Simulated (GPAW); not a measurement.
**Optical response of AgBr**

Aim: the dielectric function of AgBr, and the optical constants that follow from it. The cell comes from an older database entry, whose edges can differ from later determinations, mostly by under a per cent.

Method: DFT, PBE, plane-wave PAW (GPAW data sets), scalar-relativistic, RPA, optical limit, in GPAW 26.7.0.

The database entry behind the starting cell differs from later determinations by our own check (about 0.6 % short of the room-temperature cell), so it need not match the best structure at ambient conditions.

### Step 1. Starting point

Symmetry: Fm-3m, No. 225, cubic system. The conventional cell has a = 5.740 Å, b = 5.740 Å, c = 5.740 Å, α = 90.00°, β = 90.00°, γ = 90.00°. Ag has 6 Br at 2.87 Å nearest. Nearest to Br lie 6 Ag at 2.87 Å. Farther neighbours and most contacts between anions are not listed.

Coordinates:

```xyz
2
Lattice="0.0000 2.8702 2.8702 2.8702 0.0000 2.8702 2.8702 2.8702 0.0000" Properties=species:S:1:pos:R:3 pbc="T T T"
Ag    0.0000    0.0000    0.0000
Br    2.8702    2.8702    2.8702
```

### Step 2. Bands for the response

The response needs many more empty bands than the density does.

This step: DFT, PBE, plane-wave PAW (GPAW data sets), scalar-relativistic, bands at fixed density (GPAW 26.7.0).

File nscf.py:

```python
from ase.dft.bandgap import bandgap
from gpaw import GPAW, FermiDirac

calc = GPAW('gs.gpw').fixed_density(kpts={'size': (10, 10, 10), 'gamma': True}, nbands=42, convergence={'bands': 36},
                                    occupations=FermiDirac(0.001), txt='nscf.txt')
print('gap (eV)', bandgap(calc, output=None)[0])
print('direct gap (eV)', bandgap(calc, direct=True, output=None)[0])
print('top band over the Fermi level (eV)', min(calc.get_eigenvalues(kpt=k)[35] for k in range(len(calc.get_ibz_k_points()))) - calc.get_fermi_level())
calc.write('full.gpw', mode='all')
```

Started as:

```sh
> OMP_NUM_THREADS=1 python nscf.py
```

Numbers of over 12 decimals in the logs are rounded to 6 here.

The log of the run:

```text
Diagonalizing LCAO Hamiltonian
Converting LCAO to pw mode
convergence criteria:
- Maximum integral of absolute [eigenst]ate change: 4e-08 eV^2 / valence electron
maximum number of iterations: 150

SCF iterations
|iter     |      energy | eigst |  dens |
|iter:   1||             | +3.39 |       |
|iter:   2||             | +1.85 |       |
|iter:   3||             | +0.80 |       |
|iter:   4||             | -0.34 |       |
|iter:   5||             | -1.34 |       |
|iter:   6||             | -2.18 |       |
|iter:   7||             | -2.98 |       |
|iter:   8||             | -3.66 |       |
|iter:   9||             | -4.37 |       |
|iter:  10||             | -5.04 |       |
|iter:  11||             | -5.85 |       |
|iter:  12||             | -6.57 |       |
|iter:  13||             | -7.24 |       |
|iter:  14||             | -7.86c|       |
SCF steps: 14
  __  _  _
 | _ |_)|_||  |
 |__||  | ||/\| - 26.7.0

Versions:
  Python: 3.12.14
  ASE:    3.29.0
  Numpy:  2.5.5
  Scipy:  1.18.1
  Libxc:  7.0.0

Input parameters:
  mode=PW(ecut=500.0),
  convergence={'bands': 36},
  gpts=array([21, 21, 21]),
  kpts=MonkhorstPack(size=(10, 10, 10), gamma=True),
  maxiter=150,
  nbands=42,
  occupations=Occupations(name='fermi-dirac', width=0.001, fixmagmom=False),
  parallel={},
  xc=XC(name='PBE')

--- standard output ---
gap (eV) 0.655294
direct gap (eV) 2.615016
top band over the Fermi level (eV) 30.258089
```

Wall time 52 s (1 thread of Arm Neoverse V2, shared host); peak memory 0.19 GiB.

Read-outs, printed or worked out from the files:

| Quantity | Value |
| --- | --- |
| gap on the k-mesh | 0.6553 eV |
| direct gap on the mesh | 2.615 eV |

### Step 3. Dielectric function, RPA

Transitions between filled and empty bands, summed over the zone, give the optical response, so mesh, band count and broadening shape it.

The induced potential is part of this response.

This step: DFT, PBE, plane-wave PAW (GPAW data sets), scalar-relativistic, RPA, optical limit (GPAW 26.7.0).

File df.py:

```python
from gpaw.response.df import DielectricFunction

df = DielectricFunction('full.gpw', frequencies={'type': 'nonlinear', 'domega0': 0.03, 'omega2': 8},
                        ecut=50,
                        eta=0.15,
                        nbands=36,
                        txt='df.txt')
for direction in ['x']:
    df.get_dielectric_function(xc='RPA', direction=direction, filename=f'df_{direction}.csv')
```

Started as:

```sh
> OMP_NUM_THREADS=1 python df.py
```

The log of the run:

```text
Using integrator: PointIntegrator
NonLinearFrequencyDescriptor(from 0.000 to 92.916 eV, 534 points)
Nonperiodic BCs:  [False False False]
Using integrator: PointIntegrator
NonLinearFrequencyDescriptor(from 0.000 to 92.916 eV, 534 points)
Nonperiodic BCs:  [False False False]

Calculating chi0 body with:
    Ground state adapter containing:
    Number of spins: 1
    Number of kpoints: 1000
    Number of irreducible kpoints: 47
    Number of completely occupied states: 12
    Number of partially occupied states: 12

    Linear response parametrization:
    q_c: [0.0, 0.0, 0.0]
    Number of frequency points: 534
    Planewave cutoff: 50.0
    Number of bands: 36
    Number of planewaves: 27
    Broadening (eta): 0.15

Integrating chi0 body.

Symmetries of q_c:
    Direct symmetries (Uq -> q): 48
    Indirect symmetries (TUq -> q): 0
In total 48 allowed symmetries.

47 groups of equivalent kpoints. 95.3% reduction.

Integral kind: spectral function

Calculating chi0 optical extensions with:
    Ground state adapter containing:
    Number of spins: 1
    Number of kpoints: 1000
    Number of irreducible kpoints: 47
    Number of completely occupied states: 12
    Number of partially occupied states: 12

    Linear response parametrization:
    Number of frequency points: 534
    Planewave cutoff: 50.0
    Number of bands: 36
    Number of planewaves: 27
    Broadening (eta): 0.15
Integrating chi0 head and wings.

Symmetries of q_c:
    Direct symmetries (Uq -> q): 48
    Indirect symmetries (TUq -> q): 0
In total 48 allowed symmetries.

47 groups of equivalent kpoints. 95.3% reduction.

Integral kind: spectral function wings
```

Wall time 8.5 s (1 thread); peak memory 0.24 GiB.

Read-outs, printed or worked out from the files:

| Property | Result |
| --- | --- |
| electronic dielectric constant ε∞, mean over x, y and z (by symmetry where fewer were run) | 5.763 |
| main peak of Im epsilon, first axis | 4.400 eV |

Values under the direct gap are tails of Lorentzian lines. Table of Im ε, E ∥ x by photon energy; read off at these points:

```
photon energy (eV)  Im ε, E ∥ x
              0.00            0
              0.50       0.0302
              1.00       0.0668
              1.50        0.121
              2.00        0.232
              2.50        0.746
              3.00         2.35
              3.50         4.27
              4.00         7.89
              4.38         10.6
              4.50         9.84
              5.00         6.79
              5.50         4.64
              6.00         3.83
              6.50         3.46
              7.00         3.00
              7.50         3.94
              7.91         4.09
              8.00         3.85
              8.50         3.31
              9.00         2.79
              9.50         2.89
             10.00         2.75
             10.50         2.80
             11.00         2.18
             11.50         2.11
             12.00         1.95
             12.50         1.67
             13.00         1.30
             13.50        0.983
```

Re ε, E ∥ x against photon energy:

photon energy (eV), Re ε, E ∥ x and a bar from the least value:
```
      0.0       5.76 ####################
      0.5       5.81 ####################
      1.0       5.97 ####################
      1.5       6.27 #####################
      2.0       6.82 #######################
      2.5       7.95 ###########################
      3.0       8.09 ###########################
      3.5       9.04 ##############################
      4.0       8.79 #############################
      4.5       3.44 ############
      5.0      -0.47 
      5.5       1.01 #####
      6.0       1.00 #####
      6.5       0.31 ###
      7.0       1.51 ######
      7.5       1.69 #######
      8.0       0.51 ###
      8.5       0.26 ##
      9.0       0.28 ##
      9.5       0.59 ###
     10.0       0.22 ##
     10.5      -0.17 #
     11.0       0.03 ##
     11.5      -0.22 #
     12.0      -0.10 #
     12.5      -0.50 
     13.0      -0.38 
     13.5      -0.08 #
```

Values under the direct gap are tails of Lorentzian lines. The loss function −Im 1/ε at q → 0, E ∥ x by energy loss; read off at these points:

```
energy loss (eV)  loss function −Im 1/ε at q → 0, E ∥ x
            0.00                                      0
            0.50                                 8.9e-4
            1.00                                0.00187
            1.50                                0.00309
            2.00                                0.00497
            2.50                                 0.0117
            3.00                                 0.0331
            3.50                                 0.0427
            4.00                                 0.0565
            4.50                                 0.0906
            5.00                                  0.147
            5.50                                  0.206
            6.00                                  0.245
            6.50                                  0.287
            6.66                                  0.318
            7.00                                  0.266
            7.50                                  0.214
            8.00                                  0.256
            8.50                                  0.300
            9.00                                  0.354
            9.50                                  0.332
           10.00                                  0.362
           10.50                                  0.355
           11.00                                  0.460
           11.50                                  0.468
           12.00                                  0.513
           12.50                                  0.550
           13.00                                  0.708
           13.43                                   1.02
           13.50                                   1.01
```

Values under the direct gap are tails of Lorentzian lines. The Im ε, E ∥ x by photon energy; read off at these points:

```csv
photon energy (eV),without local fields,with local fields
0.00,0,0
0.50,0.0316,0.0302
1.00,0.0696,0.0668
1.50,0.126,0.121
2.00,0.238,0.232
2.50,0.750,0.746
3.00,2.33,2.35
3.50,4.24,4.27
4.00,8.17,7.89
4.38,11.3,10.6
4.50,10.4,9.84
5.00,7.04,6.79
5.50,4.95,4.64
6.00,4.27,3.83
6.50,3.88,3.46
7.00,3.62,3.00
7.50,4.80,3.94
7.85,4.99,4.09
8.00,4.69,3.85
8.50,4.23,3.31
9.00,3.67,2.79
9.50,3.84,2.89
10.00,3.58,2.75
10.50,3.41,2.80
11.00,2.92,2.18
11.50,2.49,2.11
12.00,2.22,1.95
12.50,1.46,1.67
13.00,1.12,1.30
13.50,0.995,0.983
```

The refractive index n and extinction k by photon energy:

```csv
photon energy (eV),n,k
0.0,2.40,0
0.5,2.41,0.00626
1.0,2.44,0.0137
1.5,2.50,0.0242
2.0,2.61,0.0444
2.5,2.82,0.132
3.0,2.87,0.409
3.5,3.09,0.692
4.0,3.21,1.23
4.5,2.63,1.87
5.0,1.78,1.91
5.5,1.70,1.37
6.0,1.57,1.22
6.5,1.38,1.26
7.0,1.56,0.963
7.5,1.73,1.14
8.0,1.48,1.30
8.5,1.34,1.24
9.0,1.24,1.12
9.5,1.33,1.09
10.0,1.22,1.13
10.5,1.15,1.22
11.0,1.05,1.04
11.5,0.976,1.08
12.0,0.962,1.01
12.5,0.787,1.06
13.0,0.699,0.931
13.5,0.673,0.731
```

Optical constants at common wavelengths, from n + ik = √ε:

```csv
wavelength (nm),n,k,R (%),1/α
1550,2.43,0.010,17.3,12 µm
1064,2.46,0.017,17.8,5.1 µm
800,2.51,0.026,18.6,2.5 µm
633,2.60,0.042,19.8,1.2 µm
532,2.73,0.080,21.6,530 nm
248,1.78,1.907,37.3,10 nm
193,1.46,1.349,25.8,11 nm
```

Below the direct gap, k and the depth come from the tails of the Lorentzian lines, not from transitions.

Rows near the edge hang on the gap, which this functional as a rule makes too small, and phonon-assisted absorption is left out.

### Step 4. Results

```json
{"electronic dielectric constant ε∞, mean over x, y and z (by symmetry where fewer were run) (RPA)": "5.76", "main peak of Im epsilon, first axis": "4.40 eV"}
```

**Reading.** At this level (PBE, RPA) AgBr has ε∞ = 5.76 and n = 2.43 at 1550 nm, and Im ε peaks at 4.4 eV. On the mesh the gap is 0.66 eV and the least direct gap 2.62 eV, so on this mesh the band edges lie at different points. Local fields change the static value along x from 6.18 to 5.76 (-7 %). Distinct maxima of Im ε, read by a parabola through the highest points, lie at 4.40 eV (11), 6.29 eV (4.4), 7.88 eV (4.1) and 9.69 eV (3.0). Excitons and phonon-assisted transitions are missing; PBE gaps are as a rule too small, which pulls the onset down and ε∞ up. The sum runs over mesh points, so small or evenly spaced maxima can still be ripples of the mesh. In this version of GPAW the matrix elements of the optical limit are incomplete, which can lower ε − 1 by up to a tenth where first-row anions or d states rule, and shift it by more in d metals.

[Machine, clock and banner lines and Python warnings are left out of the logs.]

[Logs are printed without paths, hosts, clocks, repeated set-up lines and the standing remarks that a program may print on its own settings, such as how far it seeks lower states.]

[Hosts, paths, dates, database ids (printed as entryN), source tags and the programs' standing remarks are cut or masked in the printed files.]
